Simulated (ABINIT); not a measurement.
Planning a run of ABINIT 10.8.3 on SnS (Pnma). The input:

```
acell 3*1.0 Angstrom
rprim 
  11.200000000000 0.000000000000 0.000000000000
  0.000000000000 3.987000000000 0.000000000000
  0.000000000000 0.000000000000 4.334000000000
ntypat 2
znucl 50 16
natom 8
typat 1 1 1 1 2 2 2 2
xred 
  0.119400000000 0.250000000000 0.119800000000
  0.380600000000 0.750000000000 0.619800000000
  0.619400000000 0.250000000000 0.380200000000
  0.880600000000 0.750000000000 0.880200000000
  0.850800000000 0.250000000000 0.479300000000
  0.649200000000 0.750000000000 0.979300000000
  0.350800000000 0.250000000000 0.020700000000
  0.149200000000 0.750000000000 0.520700000000
pp_dirpath "pseudos"
pseudos "Sn.upf, S.upf"
ecut 38
ngkpt 1 2 2
nshiftk 1
shiftk 0 0 0
kptopt 1
chksymbreak 0
iscf -2
irdden 1
istwfk *1
nband 133
nbdbuf 12
tolwfr 1e-09
nstep 60
prtvol 0
indata_prefix "in"
outdata_prefix "out"
tmpdata_prefix "tmp"
```

```sh
OMP_NUM_THREADS=2 mpirun -n 4 abinit run.abi > log
```

**Question.** How long will it take on 4 MPI ranks of Intel Xeon 6975P-C (Granite Rapids), shared host, and how much memory?

It took 74 s; on shared hardware allow 37 s to 2.5 min. Peak host memory was 0.6 GiB.

[Paths, hosts, dates, memory and timing lines, banners, echoed tables and standing remarks are left out of the program output.]

[Logs are printed without paths, hosts, clocks, repeated set-up lines and the standing remarks that a program may print on its own settings, such as how far it seeks lower states.]

[Runs of the session that timed out or met a known fault of the program may be left out.]

[Hosts, paths, dates, database ids (printed as entryN), source tags and the programs' standing remarks are cut or masked in the printed files.]

[G0W0 gaps are taken among the corrected bands and points alone; a level outside them can change the order at an edge.]

[Where the unnamed code stands beside ABINIT at settings called matched, ABINIT's density can come from a denser mesh and the files from another edition; pairs whose starting gaps differed by over 0.03 eV were left out, so agreement reads better than it is.]
